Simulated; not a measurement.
# Nb_Si (−1) in a 54-atom cell of SiC (F-43m), part 2 of 2

How does the lattice of SiC (F-43m) respond to Nb_Si at charge −1, and which states lie at the filling edge? The model is a cell of 54 host atoms with 1 Si taken out and 1 Nb put in.

Plane-wave PAW DFT, r2SCAN; relaxation and single points of a defect supercell at fixed charge in a uniform background.

So far: The structure; Relaxation, r2SCAN.

### Step 3. Levels and charges at this geometry

Level of this step: plane-wave PAW DFT, r2SCAN; single point of a charged defect supercell on the structure relaxed with r2SCAN; PAW set soft_1.

This run also reports how far each state near the gap is spread.

Contents of qm1.point/input.yaml:

```yaml
crystal:
  checkpoint: "../qm1.relax.run"
  host: checkpoint
total_charge: -1
basis:
  ecutwfc: 500
  xc_grid: 2
hamiltonian:
  xc: r2scan
  pseudopotentials: { kind: paw, paw: { folder: soft_1 } }
kpoints:
  mp_grid: { grid: [2, 2, 2], shift: [0.5, 0.5, 0.5] }
scf:
  occupations: { method: fixed }
  max_iter: 80
output:
  forces: true
  eigenvalues: true
  charged_corrections:
    epsilon: 7.06
    static_epsilon: 10.43
    defect_position: [0.333333, 0.666667, 0.666667]
  eigenstates: { localisation: true }
  populations: true
  band_densities: [{ bands: [v1, v1] }, { bands: [c1, c1] }]
  write_density: true
  write_potential: true
  volumetric_format: npy
  elf: true
checkpoint:
  read: "../qm1.relax.run"
  write: "../qm1.point.run"
  compress: false
  write_wavefunctions: false
  write_every: 100000
```

On the command line:

```
dft run input.yaml --threads 4 --pin off --max-ram 7536MiB --backend cpu --events-out ev --progress --plain --runs-dir out
```

Numbers of over 12 decimals in the logs are rounded to 6 here.

The log of the run:

```text
[...]
crystal.checkpoint: the structure is that of <dir>, a `relax` run, at its step 6: its result, under r2scan at a charge of -1 e; 54 atoms read, 0 with a starting moment; crystal.structure_sha256 for this input is
[...]
Crystal: 54 atoms, lattice volume = 558.142 Å³
Basis set: ecut = 500 eV, 14163 PW (Γ), exchange–correlation on 144×144×144 points (8 copies of the dense FFT grid, shifted against one another)
Bands: 167, of which v1, the nominal top of the filled ones, is band 113 counted from 1 (112 counted from 0)
Symmetry: 1 space group operations
[...]
k-points: 4 of 8 (time reversal used)
[...]
SCF iter   1: F=—  HF=-27975.240860 eV  |F-HF|=—  |Δ(HF+E_count)|=         —  Δρ=2.15e-6  dr2=2.01e-8  dr2_τ=9.10e-10  ethr=2.82e-11  ⟨swp⟩=3.0  Hψ=1576  notcnv=0
[...]
SCF iter   2: F=-27975.240860 eV  HF=-27975.240860 eV  |F-HF|=4.89e-9  |Δ(HF+E_count)|=   8.14e-9  Δρ=1.36e-6  dr2=8.25e-9  dr2_τ=2.96e-10  ethr=8.90e-12  ⟨swp⟩=8.0  Hψ=3240  notcnv=0
SCF 1 converged in 2 iterations: F = -27975.240860 eV  dr2 = 8.25e-9
[...]
SCF converged after 2 iterations
Free energy (F): -27975.240860 eV
[...]
Internal energy: -27975.240860 eV  (E = F + TS)
E sigma→0 (E₀):  -27975.240860 eV
Fermi energy:    11.998225 eV
[...]
--- Forces (eV/Å), atoms counted from 1 ---
  atom   1  Si    -0.00098441    -0.00042280    -0.00051210
  atom   2  C     -0.00030810     0.00090237    -0.00002999
  [... 10 atoms left out ...]
  atom  13  Si     0.00018234    -0.00266396     0.00127894
  [... 3 atoms left out ...]
  atom  17  Si     0.00167016     0.00123674     0.00288877
  atom  18  C      0.00070939    -0.00068226    -0.00116304
  [... 6 atoms left out ...]
  atom  25  Si    -0.00232807     0.00156710    -0.00117225
  [... 3 atoms left out ...]
  atom  29  Si     0.00151206     0.00203404    -0.00059384
  atom  30  C     -0.00079730    -0.00181385    -0.00422465
  [... 3 atoms left out ...]
  atom  34  C      0.00499752     0.00257177     0.00328231
  atom  35  Nb    -0.00361254    -0.00328082    -0.00033172
  atom  36  C      0.00150260    -0.00396910     0.00259369
  [... 10 atoms left out ...]
  atom  47  Si    -0.00259293     0.00316859    -0.00095648
  [... 7 atoms left out ...]
  max |Σ_I F_I| component: 4.59e-3 eV/Å
--- Charged-cell corrections in eV (Makov–Payne, q = -1.000 e, ε = 7.060 of the electrons, 10.430 with the ions) ---
[...]
E_corr1          = +0.357746  (monopole, q²α_M/2εL)
  F Makov-Payne    = n/a  (the rows are of the electrons' constant alone; dft place-levels tells what screens the charge)
[...]
--- Band table (eV) ---
[...]
[... further k-points left out ...]
--- Löwdin populations: 54 sites ---
  site symbol       q [e]
     0     Si      2.9684
     1      C      4.9808
  [... 10 atoms left out ...]
    12     Si      2.9701
  [... 3 atoms left out ...]
    16     Si      2.9639
    17      C      4.9304
  [... 6 atoms left out ...]
    24     Si      2.9701
  [... 3 atoms left out ...]
    28     Si      2.9639
    29      C      4.9303
  [... 3 atoms left out ...]
    33      C      4.9347
    34     Nb     12.0558
    35      C      4.9342
  [... 10 atoms left out ...]
    46     Si      2.9851
  [... 7 atoms left out ...]
  spilling = 0.010516 (of n_electrons = 226.000000)
--- Band densities, each state counted as filled ---
  window                                       electrons  max residual (eV)  cut levels
  bands: [v1, v1]                               2.000000             1.9e-9           0
  bands: [c1, c1]                               2.000000             3.3e-5           0
```

Elapsed: 27 s, on 4 threads of Arm Neoverse V1, shared host; peak memory 2.5 GiB.

States next to the filling edge at the first k-point, on the run's own zero (eigenstates.tsv). The participation number counts the atoms that a state is spread over, of 54; bands count from 0.

```
spin  band  energy (eV)  occupation  participation  largest share on  share
both   107        8.997        2.00           33.6               C36   0.09
both   108        9.022        2.00           39.9               C24   0.05
both   109        9.049        2.00           37.3               C34   0.05
both   110        9.486        2.00           36.6                C2   0.04
both   111        9.487        2.00           36.4                C2   0.04
both   112       11.998        2.00            4.8              Nb35   0.44
both   113       12.064        0.00            4.3              Nb35   0.47
both   114       12.355        0.00           35.6              Nb35   0.09
both   115       12.590        0.00           39.5              Nb35   0.09
both   116       12.616        0.00           39.1              Nb35   0.09
both   117       13.024        0.00           40.9              Nb35   0.09
```

Under r2SCAN at the first k-point of a 2×2×2 shifted mesh, the highest filled state is spread over 5 of 54 atoms, and the lowest empty one, 0.07 eV above it, is spread over 4 of 54 atoms.

Valence electrons by atom (Löwdin), nearest atoms first, with the excess over far atoms of the same element, which can also hold differences between inequivalent host sites (the log counts sites from 0):

```
atom  distance from the centre (Å)  electrons  excess
Nb35                          0.08     12.056       -
 C30                          2.01      4.930  -0.053
 C18                          2.02      4.930  -0.053
 C34                          2.05      4.935  -0.048
 C36                          2.07      4.934  -0.049
Si47                          3.09      2.985   0.018
Si25                          3.09      2.970   0.003
Si29                          3.09      2.964  -0.003
```

Smooth density of the highest filled band in the ac plane at fractional y = 0.667, through the centre, with atoms of Si and Nb within 0.45 Å of it.

Ten steps, logarithmic in the rise over the least value, from '0' (0.001 Å⁻³) to '9' (0.072 Å⁻³), each cell a mean:
```
32444455423333343102334455
53455555544444344312344566
64345555544444433321334566
65245665543344443222234566
65346666543233443223333456
64346787664322343223332356
43245799986433332112321024
12345689998544443111211001
12445556899865555202222222
21345555689876555312332233
21234555666666655311233333
22123455555455554311233332
22212345444444555310222232
11221134432223455311221222
00122112334333333201221101
00122222124554442112332210
01223333213555454212333332
20233333202444444301233333
21123332101333443210122333
21123332112333333212222233
22222332223333333212332123
22111222223332233212332112
21111111112332111101221101
11222332112222221001222332
```
Columns run along a (9.2 Å), rows up along c (9.2 Å). Atoms in or near the plane, at fractional coordinates: Si at (0.00, 0.00), Si at (0.00, 0.33), Si at (0.00, 0.67), Si at (0.33, 0.00), Si at (0.33, 0.33), Nb at (0.34, 0.66), Si at (0.67, 0.00), Si at (0.67, 0.33), Si at (0.67, 0.67).

Smooth density of the lowest empty band in the ac plane at fractional y = 0.667, through the centre, with atoms of Si and Nb within 0.45 Å of it.

Ten steps, logarithmic in the rise over the least value, from '0' (0.00 Å⁻³) to '9' (0.22 Å⁻³), each cell a mean:
```
21111111112221111000000122
43211221123332111000000123
33212332112333221000000112
22202444211233322100000122
32112566443123443101110123
43213578766423444201221123
33213589999642343201221012
22212579999853232100111100
01112468999754221100011100
00012356799864321100000000
00001234568864321000000000
00001122235654321000000000
00000111112322111000000000
00000001111111111000000000
00000000122223331000000000
00000000013333443100000000
00000000012333444200000000
00000000001232333200000000
00000000100122222200000000
00000000111001111001111000
00000000112100010001111000
00000000011110000000111000
00000000000000000000000000
00000000001100000000000011
```
Columns run along a (9.2 Å), rows up along c (9.2 Å). Atoms in or near the plane, at fractional coordinates: Si at (0.00, 0.00), Si at (0.00, 0.33), Si at (0.00, 0.67), Si at (0.33, 0.00), Si at (0.33, 0.33), Nb at (0.34, 0.66), Si at (0.67, 0.00), Si at (0.67, 0.33), Si at (0.67, 0.67).

Valence density in the ac plane at fractional y = 0.667, through the centre, with atoms of Si and Nb within 0.45 Å of it. It is the smooth field of the valence electrons, not physical close to the nuclei.

Ten steps, logarithmic in the rise over the least value, from '0' (0.1 e/Å³) to '9' (5.0 e/Å³), each cell a mean:
```
22332233223332233223322332
44331012344421013444320123
45532001345532002455421013
45543211345553212355542113
45654334445655433456654323
45665567765565543456665433
35555579997555543345555542
13444469999644442124444441
22332248999842233223332332
44431015789741123444321123
45542001466541002455421013
45553211345543112355542112
45665432345554323456654323
45666543345665443456665433
35555543245555542345555542
13444443124544442134444441
22332233223333333223332332
44431012344321123344321123
45542002355431002455421013
45553211345543112355542112
45665432345654322456654323
45666543455665543456665433
35555553245555542345555542
13444443124444442134444441
```
Columns run along a (9.2 Å), rows up along c (9.2 Å). Atoms in or near the plane, at fractional coordinates: Si at (0.00, 0.00), Si at (0.00, 0.33), Si at (0.00, 0.67), Si at (0.33, 0.00), Si at (0.33, 0.33), Nb at (0.34, 0.66), Si at (0.67, 0.00), Si at (0.67, 0.33), Si at (0.67, 0.67).

From the caveats of place-levels on the r2SCAN run of this state at a 2×2×2 shifted mesh, each cut to its opening words:

- charge −1: it parts from the run at its places by a charge that spreads by about 2.3 Å along one vector (1.3 Å or more is wide), by its potential at epsilon 7.06, taken [...]
- charge −1: a band-filling correction moves a carrier to the host's band edge, which changes its energy by -0.604 eV
- charge −1: its alignment with the host at atomic sites is doubtful: the mean over the far sites moves by +0.0597 eV from their farther parts to their nearer, more than [...]

### Step 4. What came out

| Item | Value |
| --- | --- |
| charge | −1 |
| total moment | none, the run has no spin polarisation |
| energy gained in the first finished relaxation of this state as set up | 3.01 eV, from the randomly displaced start |
| largest displacement from the ideal sites | 0.19 Å |
| neighbours of Nb35 | C 2.01, C 2.03, C 2.06, C 2.06, Si 3.05, Si 3.05, Si 3.07, Si 3.07, Si 3.09, Si 3.09, Si 3.10 Å |
| move of Nb35 off its site | 0.08 Å |
| highest filled state at the first k-point | spread over 5 of 54 atoms |
| lowest empty state at the first k-point | 0.07 eV above it, spread over 4 of 54 atoms |

What this shows: At charge −1 the cell relaxes by 3.01 eV from its start (a figure that depends in part on that start) in its first finished relaxation; after the last one (r2SCAN) atoms stand up to 0.19 Å from the ideal sites; at the first k-point the highest filled state is spread over 5 of 54 atoms and the lowest empty one lies 0.07 eV above it. place-levels (r2SCAN) holds charge −1 at 0 μB (lowest) and 2 μB (0.19 eV over the lowest), and puts (0/−1) at 1.71 eV (with band filling) (no change of the lowest state) above the valence top, with a gap of 1.71 eV. The energy fell by 3.011 eV from the randomly displaced start; against the sites as typed, C36 ends farthest off, by 0.19 Å, once the mean shift is taken out. Against a neutral run at the same places, place-levels reads the difference in charge as wide (2.31 Å where it is widest against the cell, wide from 1.31 Å); the carrier so read can be that of either run. Under r2SCAN at a 2×2×2 shifted mesh, the place-levels run that reads this state adds a band-filling term of -0.60 eV, which it does where it finds carriers beyond a band edge of the host. Limits: r2SCAN makes the gap too small and tends to spread out bound carriers.

[Logs are printed without paths, hosts, clocks, repeated set-up lines and the standing remarks that a program may print on its own settings, such as how far it seeks lower states.]

[Hosts, paths, dates, database ids (printed as entryN), source tags and the programs' standing remarks are cut or masked in the printed files.]

[A defect's name tells the site on which it was built; relaxed atoms can leave that site.]

[For some hosts the program warned that the k-mesh of the response run may be too coarse for force constants and the static dielectric constant; such warnings are not shown here.]
